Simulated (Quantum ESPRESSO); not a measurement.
# SiO2 (Stishovite): functionals and potentials for phonons, part 5 of 5

Aim: how far do the phonons of SiO2 (Stishovite) hang on the functional and the potentials?

Quantum ESPRESSO 7.5; DFT LDA, scalar-relativistic, plane waves, PseudoDojo norm-conserving pseudopotentials.

So far, highest mode moved by the LO-TO term (cm⁻¹): step 7 (the LO-TO splitting (1 0 0)) 1042; step 8 (q direction 0×0×1) 1053; step 9 (q direction 1×1×1) 1045; step 16 (PBE PseudoDojo norm-conserving, cell volume +5.4 %, q direction …) 1020.

**19. Zone-centre response, PBEsol, PseudoDojo NC**

Level of this step: DFT PBEsol, scalar-relativistic, plane waves, PseudoDojo norm-conserving pseudopotentials (Quantum ESPRESSO).

It starts from a fresh copy of the ground state of step 18.

The input, ph.in:

```
phonons
&inputph
   prefix = 'x'
   outdir = './tmp'
   fildyn = 'g.dyn'
   tr2_ph = 1.0d-18
   epsil = .true.
/
0.000000000000 0.000000000000 0.000000000000
```

Launch:

```sh
OMP_NUM_THREADS=1 mpirun -n 8 ph.x -nk 8 -in ph.in > ph.out
```

Output:

```text
[banners, grids, parts of the stress and lines that vanish by symmetry left out]
[banner, memory and clock lines left out]
Program PHONON v.7.5

[...]
Exchange-correlation= PBESOL
                           (   1   4  10   8   0   0   0)
[...]
kinetic-energy cut-off    =      84.0000  Ry
     charge density cut-off    =     336.0000  Ry
     convergence threshold     =      1.0E-18
[...]
Exchange-correlation= PBESOL
                           (   1   4  10   8   0   0   0)
[...]
q = (   0.0000000   0.0000000   0.0000000 )
     17 Sym.Ops. (with q -> -q+G )
     G cutoff =  532.8208  (  32953 G-vectors)     FFT grid: ( 48, 48, 30)
     number of k points=    75
[...]
Mode symmetry, D_4h(4/mmm) point group:
[...]
Dielectric constant
[...]
End of electric fields calculation
          Dielectric constant in cartesian axis
          (       3.373480079       0.000000000       0.000000000 )
[...]
freq (   13) =      19.520803 [THz] =     651.143910 [cm-1]
     freq (   14) =      22.206698 [THz] =     740.735697 [cm-1]
     freq (   15) =      22.458676 [THz] =     749.140789 [cm-1]
     freq (   16) =      24.375367 [THz] =     813.074734 [cm-1]
     freq (   17) =      24.375367 [THz] =     813.074734 [cm-1]
     freq (   18) =      27.853878 [THz] =     929.105356 [cm-1]
[...]
Mode symmetry, D_4h(4/mmm) point group:
     freq (   1-   2) =        -13.8  [cm-1]   --> E_u  X_5' M_5'  I
     freq (   3-   3) =         26.4  [cm-1]   --> A_2u X_4' M_4'  I
     freq (   4-   4) =        218.2  [cm-1]   --> B_1g X_2  M_2   R
     freq (   5-   5) =        379.0  [cm-1]   --> B_1u X_2' M_2'
     freq (   6-   7) =        454.8  [cm-1]   --> E_u  X_5' M_5'  I
     freq (   8-   9) =        567.5  [cm-1]   --> E_u  X_5' M_5'  I
     freq (  10-  11) =        577.1  [cm-1]   --> E_g  X_5  M_5   R
     freq (  12-  12) =        581.9  [cm-1]   --> A_2g X_4  M_4
     freq (  13-  13) =        651.1  [cm-1]   --> A_2u X_4' M_4'  I
     freq (  14-  14) =        740.7  [cm-1]   --> A_1g X_1  M_1   R
     freq (  15-  15) =        749.1  [cm-1]   --> B_1u X_2' M_2'
     freq (  16-  17) =        813.1  [cm-1]   --> E_u  X_5' M_5'  I
     freq (  18-  18) =        929.1  [cm-1]   --> B_2g X_3  M_3   R
```

Run time: 8.5 min. Hardware: 8 MPI ranks of Arm Neoverse V2, shared host; 68 min of CPU time.

This step gave:

- miss of the charge sum rule: 5.00e-4 e
- largest acoustic frequency at the zone centre before the sum rule: 26.43 cm⁻¹
- highest optical zone-centre mode (no LO-TO term): 929.1 cm⁻¹
- lowest optical zone-centre mode: 218.2 cm⁻¹
- largest Born charge in size (third of the trace): 3.881 e

Born charge (rows field, columns displacement), before the sum rule (e), principal values of the symmetric part by kind of site:

| atom | atoms with these values | low | middle | high | mean |
| --- | --- | --- | --- | --- | --- |
| Si1 | 2 | 3.43 | 4.05 | 4.17 | 3.88 |
| O3 | 4 | -2.47 | -2.02 | -1.33 | -1.94 |

In full for O3:

```
-1.90 -0.57  0.00
-0.57 -1.90  0.00
 0.00  0.00 -2.02
```

The acoustic modes at Γ come out as far as 26.4 cm⁻¹ from zero, where they should vanish, a sizeable error of basis and grid or of the response kernel of this functional; the Born charges miss their sum rule by 5.0e-4 e, which is good.

**20. Modes with the sum rule, PBEsol, PseudoDojo NC**

The input, dynmat.in:

```
&input
   fildyn = 'g.dyn'
   asr = 'crystal'
   fileig = 'dynmat.eig'
   lperm = .true.
/
```

Launch:

```sh
dynmat.x -in dynmat.in > dynmat.out
```

Output:

```text
[banners, grids, parts of the stress and lines that vanish by symmetry left out]
[banner, memory and clock lines left out]
Program DYNMAT v.7.5

     Reading Dynamical Matrix from file g.dyn
     ...Force constants read
     ...epsilon and Z* read
     Acoustic Sum Rule: || Z*(ASR) - Z*(orig)|| =    2.772753E-04
     Acoustic Sum Rule: ||dyn(ASR) - dyn(orig)||=    1.607774E-03
     A direction for q was not specified:TO-LO splitting will be absent

     Polarizability (A^3 units)
     multiply by 0.552421 for Clausius-Mossotti correction
         8.859598    0.000000    0.000000
         0.000000    8.859598    0.000000
[...]
IR activities are in (D/A)^2/amu units

# mode   [cm-1]    [THz]      IR
    1      0.00    0.0000    0.0000
    2      0.00    0.0000    0.0000
[...]
17    813.08   24.3757   12.3723
   18    929.11   27.8539    0.0000

Electronic dielectric permittivity tensor (relative, adimensional)
[...]
... with zone-center polar mode contributions
[...]
-0.000000   11.408606   -0.000000
         0.000000   -0.000000    8.969249

  6) =      13.636817 [THz] =     454.875251 [cm-1]
[end of the log left out, with the tail of the file of modes that dynmat.x writes under the same name]
```

The job ended after 0.47 s (1 thread).

Read from the output:

```
mean static dielectric constant : 10.60
```

Unit eigenvectors of the mass-weighted matrix after the sum rule; no LO-TO term. The modes at Γ (shares of kinetic energy by element, %):

| mode | frequency (cm⁻¹) | symmetry | Si % | O % |
| --- | --- | --- | --- | --- |
| 1 | 0.0 | acoustic | 47 | 53 |
| 2 | 0.0 | acoustic | 47 | 53 |
| 3 | 0.0 | acoustic | 47 | 53 |
| 4 | 218.2 | B1g | 0 | 100 |
| 5 | 379.0 | B1u | 81 | 19 |
| 6 | 454.9 | Eu | 46 | 54 |
| 7 | 454.9 | Eu | 46 | 54 |
| 8 | 567.5 | Eu | 59 | 41 |
| 9 | 567.5 | Eu | 59 | 41 |
| 10 | 577.1 | Eg | 0 | 100 |
| 11 | 577.1 | Eg | 0 | 100 |
| 12 | 581.9 | A2g | 0 | 100 |
| 13 | 650.9 | A2u | 53 | 47 |
| 14 | 740.7 | A1g | 0 | 100 |
| 15 | 749.1 | B1u | 19 | 81 |
| 16 | 813.1 | Eu | 48 | 52 |
| 17 | 813.1 | Eu | 48 | 52 |
| 18 | 929.1 | B2g | 0 | 100 |

With PBEsol and PseudoDojo NC the highest optical mode lies at 929 cm⁻¹, -2.2 % from the first level, in a cell 2.8 % larger.

**21. Check by a frozen phonon, PBEsol, PseudoDojo NC**

The atoms are moved along one mode, by 0.015 Å at most in any Cartesian component, and the restoring forces give its frequency without the response code: a check of the response kernel of this functional.

The input, frozen.in:

```
&control
   calculation = 'scf'
   prefix = 'x'
   outdir = './tmp'
   pseudo_dir = './pseudo'
   tprnfor = .true.
/
&system
   ibrav = 6
   celldm(1) = 7.91226506
   celldm(3) = 0.63904642
   nat = 6
   ntyp = 2
   ecutwfc = 84.0
   occupations = 'fixed'
   nbnd = 18
/
&electrons
   conv_thr = 1.0d-11
   mixing_beta = 0.7
   electron_maxstep = 100
/
ATOMIC_SPECIES
 Si     28.0850  Si.upf
 O      15.9990  O.upf
ATOMIC_POSITIONS crystal
 Si     0.000000000   0.000000000   0.000000000
 Si     0.500000000   0.500000000   0.500000000
 O      0.309586536   0.309586536   0.000000000
 O      0.197578515   0.802421485   0.500000000
 O      0.690413464   0.690413464   0.000000000
 O      0.802421485   0.197578515   0.500000000
K_POINTS automatic
 8 8 8 0 0 0
```

Launch:

```sh
OMP_NUM_THREADS=1 mpirun -n 8 pw.x -nk 8 -in frozen.in > frozen.out
```

Output:

```text
[banners, grids, parts of the stress and lines that vanish by symmetry left out]
[banner, memory and clock lines left out]
Program PWSCF v.7.5

[...]
kinetic-energy cutoff     =      84.0000  Ry
     charge density cutoff     =     336.0000  Ry
     scf convergence threshold =      1.0E-11
[...]
Exchange-correlation= PBESOL
                           (   1   4  10   8   0   0   0)
[...]
8 Sym. Ops., with inversion, found
[...]
number of k points=   105
[...]
End of self-consistent calculation
[...]
highest occupied, lowest unoccupied level (ev):    10.3888   15.8218
!    total energy              =    -149.38444364 Ry
[...]
convergence has been achieved in  11 iterations
[...]
atom    1 type  1   force =     0.00000000    0.00000000    0.00000000
     atom    2 type  1   force =     0.00000000    0.00000000    0.00000000
     atom    3 type  2   force =    -0.02983692   -0.02983692    0.00000000
     atom    4 type  2   force =    -0.02947777    0.02947777    0.00000000
     atom    5 type  2   force =     0.02983692    0.02983692    0.00000000
     atom    6 type  2   force =     0.02947777   -0.02947777    0.00000000
     Total force =     0.083885     Total SCF correction =     0.000003

     XML data file, charge density, pseudopotentials, collected wavefunctions
```

Run time: 16 s. Hardware: 8 MPI ranks; 2.2 min of CPU time.

Read from the output:

```yaml
gap_on_the_k_mesh: 5.433 eV
frequency_from_the_forces: 929.5 cm⁻¹
frequency_from_linear_response: 929.1 cm⁻¹
```

The forces give 929.5 cm⁻¹ against 929.1 cm⁻¹ from linear response after the sum rule.

**22. A frozen mode, PBEsol, PseudoDojo NC**

The atoms are moved along one mode, by 0.015 Å at most in any Cartesian component, and the restoring forces give its frequency without the response code: a check of the response kernel of this functional.

Changes to frozen.in since step 21:

```diff
@@ -28,6 +28,6 @@
  Si     0.500000000   0.500000000   0.500000000
- O      0.309586536   0.309586536   0.000000000
- O      0.197578515   0.802421485   0.500000000
- O      0.690413464   0.690413464   0.000000000
- O      0.802421485   0.197578515   0.500000000
+ O      0.309586536   0.302421485   0.000000000
+ O      0.190413464   0.802421485   0.500000000
+ O      0.690413464   0.697578515   0.000000000
+ O      0.809586536   0.197578515   0.500000000
 K_POINTS automatic
```

Output:

```text
[banners, grids, parts of the stress and lines that vanish by symmetry left out]
[banner, memory and clock lines left out]
Program PWSCF v.7.5

[...]
kinetic-energy cutoff     =      84.0000  Ry
     charge density cutoff     =     336.0000  Ry
     scf convergence threshold =      1.0E-11
[...]
Exchange-correlation= PBESOL
                           (   1   4  10   8   0   0   0)
[...]
8 Sym. Ops., with inversion, found ( 4 have fractional translation)
[...]
number of k points=   125
[...]
End of self-consistent calculation
[...]
highest occupied, lowest unoccupied level (ev):    10.3808   15.8529
!    total energy              =    -149.38761899 Ry
[...]
convergence has been achieved in  12 iterations
[...]
atom    1 type  1   force =     0.00000000    0.00000000    0.00000000
     atom    2 type  1   force =     0.00000000    0.00000000    0.00000000
     atom    3 type  2   force =    -0.00155816    0.00172692   -0.00000000
     atom    4 type  2   force =     0.00155816    0.00172692   -0.00000000
     atom    5 type  2   force =     0.00155816   -0.00172692   -0.00000000
     atom    6 type  2   force =    -0.00155816   -0.00172692   -0.00000000
     Total force =     0.004652     Total SCF correction =     0.000001

     XML data file, charge density, pseudopotentials, collected wavefunctions
```

The job ended after 20 s (8 MPI ranks).

Read from the output:

| Item | Value |
| --- | --- |
| gap on the k-mesh | 5.472 eV |
| frequency from the forces | 218.8 cm⁻¹ |
| frequency from linear response | 218.2 cm⁻¹ |

The forces give 218.8 cm⁻¹ against 218.2 cm⁻¹ from linear response after the sum rule.

**23. Modes along a direction of q (0 0 1)**

The input, dynmat.in:

```
&input
   fildyn = 'g.dyn'
   asr = 'crystal'
   fileig = 'dynmat.eig'
   q(1) = 0.0
   q(2) = 0.0
   q(3) = 1.0
/
```

Launch:

```sh
dynmat.x -in dynmat.in > dynmat.out
```

Output:

```text
[banners, grids, parts of the stress and lines that vanish by symmetry left out]
[banner, memory and clock lines left out]
Program DYNMAT v.7.5

     Reading Dynamical Matrix from file g.dyn
     ...Force constants read
     ...epsilon and Z* read
     Acoustic Sum Rule: || Z*(ASR) - Z*(orig)|| =    2.772753E-04
     Acoustic Sum Rule: ||dyn(ASR) - dyn(orig)||=    1.607774E-03

     Polarizability (A^3 units)
     multiply by 0.552421 for Clausius-Mossotti correction
         8.859598    0.000000    0.000000
         0.000000    8.859598    0.000000
         0.000000    0.000000    9.499653

     IR activities are in (D/A)^2/amu units

# mode   [cm-1]    [THz]      IR
    1     -0.00   -0.0000    0.0000
    2     -0.00   -0.0000    0.0000
[...]
17    929.11   27.8539    0.0000
   18   1035.36   31.0394   50.5439

[end of the log left out, with the tail of the file of modes that dynmat.x writes under the same name]
```

Run time: 0.47 s. Hardware: 1 thread.

Numbers from this step:

- highest mode moved by the LO-TO term: 1035 cm⁻¹

Zone-centre frequencies as printed; negative means imaginary. Modes:

| mode | frequency (cm⁻¹) |
| --- | --- |
| 1 | 0 |
| 2 | 0 |
| 3 | 0 |
| 4 | 218.2 |
| 5 | 379 |
| 6 | 454.9 |
| 7 | 454.9 |
| 8 | 567.5 |
| 9 | 567.5 |
| 10 | 577.1 |
| 11 | 577.1 |
| 12 | 581.9 |
| 13 | 740.7 |
| 14 | 749.1 |
| 15 | 813.1 |
| 16 | 813.1 |
| 17 | 929.1 |
| 18 | 1035 |

The field moves one mode, from 651 to 1035 cm⁻¹; the others stay.

**24. All levels side by side**

Crystal sum rule. Levels:

| functional | potentials | ecutwfc (Ry) | k mesh | volume (Å³/atom) | pressure (GPa) | gap (eV) | optical mode 1 (cm⁻¹) | optical mode 2 (cm⁻¹) | optical mode 3 (cm⁻¹) | optical mode 4 (cm⁻¹) | optical mode 5 (cm⁻¹) | optical mode 6 (cm⁻¹) | optical mode 7 (cm⁻¹) | optical mode 8 (cm⁻¹) | optical mode 9 (cm⁻¹) | optical mode 10 (cm⁻¹) | optical mode 11 (cm⁻¹) | optical mode 12 (cm⁻¹) | mean ε∞ | CPU time (s) |
| --- | --- | --- | --- | --- | --- | --- | --- | --- | --- | --- | --- | --- | --- | --- | --- | --- | --- | --- | --- | --- |
| LDA | PseudoDojo norm-conserving | 84 | 8x8x8 | 7.605 | -0.06 | 5.987 | 221.6 | 386.5 | 470.7 | 470.7 | 586.4 | 586.4 | 588.4 | 588.4 | 597.2 | 660.2 | 755.5 | 762.2 | 3.379 | 3991 |
| PBE | PseudoDojo norm-conserving | 84 | 8x8x8 | 8.015 | -0.05 | 5.144 | 223.3 | 373.5 | 435.1 | 435.1 | 538.9 | 538.9 | 564.7 | 564.7 | 577.3 | 634.8 | 722.2 | 730.9 | 3.431 | 4347 |
| PBEsol | PseudoDojo norm-conserving | 84 | 8x8x8 | 7.818 | -0.05 | 5.47 | 218.2 | 379 | 454.9 | 454.9 | 567.5 | 567.5 | 577.1 | 577.1 | 581.9 | 650.9 | 740.7 | 749.1 | 3.431 | 4205 |

**25. Summary of results**

```
space group after relaxation                                                        : P4_2/mnm
volume per atom                                                                     : 7.61 Å³
gap on the k-mesh                                                                   : 5.99 eV
highest optical zone-centre mode (no LO-TO term)                                    : 950.4 cm⁻¹
lowest optical zone-centre mode                                                     : 221.6 cm⁻¹
highest mode moved by the LO-TO term                                                : 1053 cm⁻¹
mean high-frequency dielectric constant                                             : 3.38
largest Born charge in size (third of the trace)                                    : 3.87 e
mean static dielectric constant                                                     : 10.2
imaginary optical modes at the zone centre, first level (no q mesh in this session) : none
highest listed optical mode, LDA with PseudoDojo NC                                 : 762.2 cm⁻¹
highest listed optical mode, PBE with PseudoDojo NC                                 : 730.9 cm⁻¹
highest listed optical mode, PBEsol with PseudoDojo NC                              : 749.1 cm⁻¹
```

In words: Counted from their means, the levels span 5.2 % in volume and 4.2 % in the highest listed mode. Levels with a larger cell give a softer mode. At the LDA level the optical modes of SiO2 (Stishovite) at the zone centre (no LO-TO term) run from 222 to 950 cm⁻¹. Along the directions run, the highest mode that the macroscopic field moves lies at 1053 cm⁻¹. Lattice motion raises the mean dielectric constant from 3.379 to 10.24. Of the 15 optical modes, 5 are Raman active alone, 3 are silent and 7 are infrared active alone; inversion symmetry keeps the two sets apart. These are harmonic frequencies at zero temperature: anharmonic shifts and linewidths and thermal expansion are left out.

[Host names and launcher messages were left out of these logs when they were recorded.]

[Logs are printed without paths, hosts, clocks, repeated set-up lines and the standing remarks that a program may print on its own settings, such as how far it seeks lower states.]

[Hosts, paths, dates, database ids (printed as entryN), source tags and the programs' standing remarks are cut or masked in the printed files.]
